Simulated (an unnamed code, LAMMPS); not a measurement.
## Liquid 52SiO2-48Li2O (mol %) at 3300 K (69 atoms): a reference run and its variants

Density of this cell: 2.33 g/cm³. The cell holds 69 atoms: 12 Si, 22 Li and 35 O. Cell: a = 9.078 Å, b = 9.078 Å, c = 9.078 Å, α = 90.0°, β = 90.0°, γ = 90.0°. 69 atoms (12 Si, 22 Li, 35 O) placed at random at 2.33 g/cm³, melted at 4000 K for 10 ps at fixed volume with the Morse and Coulomb pair potential with partial charges (Pedone, Malavasi, Menziani, Cormack and Segre, J. Phys. Chem. B 110, 11780 (2006)). Snapshot at the end of a hold of 10 ps at 3300 K and fixed volume.

Geometry: as built.

Reference run: Kohn-Sham DFT, PBE, PAW (set soft_2), plane waves (unnamed code), cutoff 420 eV, Γ point, fermi-dirac smearing of 0.05 eV.

- r.m.s. force component: 2.738 eV/Å
- pressure: 8.299 GPa
- gap (highest filled to lowest empty level): 1.261 eV
- SCF cycles: 10
- time: 9.8 s on 4 threads of Arm Neoverse V1, shared host

Variants, in no order:
A. support functions medium
B. cutoff 300 eV
C. own harder PAW set (930 eV)
D. functional PBE0

**Question.** Rank the variants by how far their forces lie from the reference's, least first.

A, C, B, D.

| variant | Δ force, r.m.s. (meV/Å) | share of r.m.s. force (%) |
| --- | --- | --- |
| A. support functions medium | 0.75 | 0.0274 |
| C. own harder PAW set (930 eV) | 13.7 | 0.501 |
| B. cutoff 300 eV | 36.7 | 1.34 |
| D. functional PBE0 | 248 | 9.05 |

[Hosts, paths, dates, database ids (printed as entryN), source tags and the programs' standing remarks are cut or masked in the printed files.]
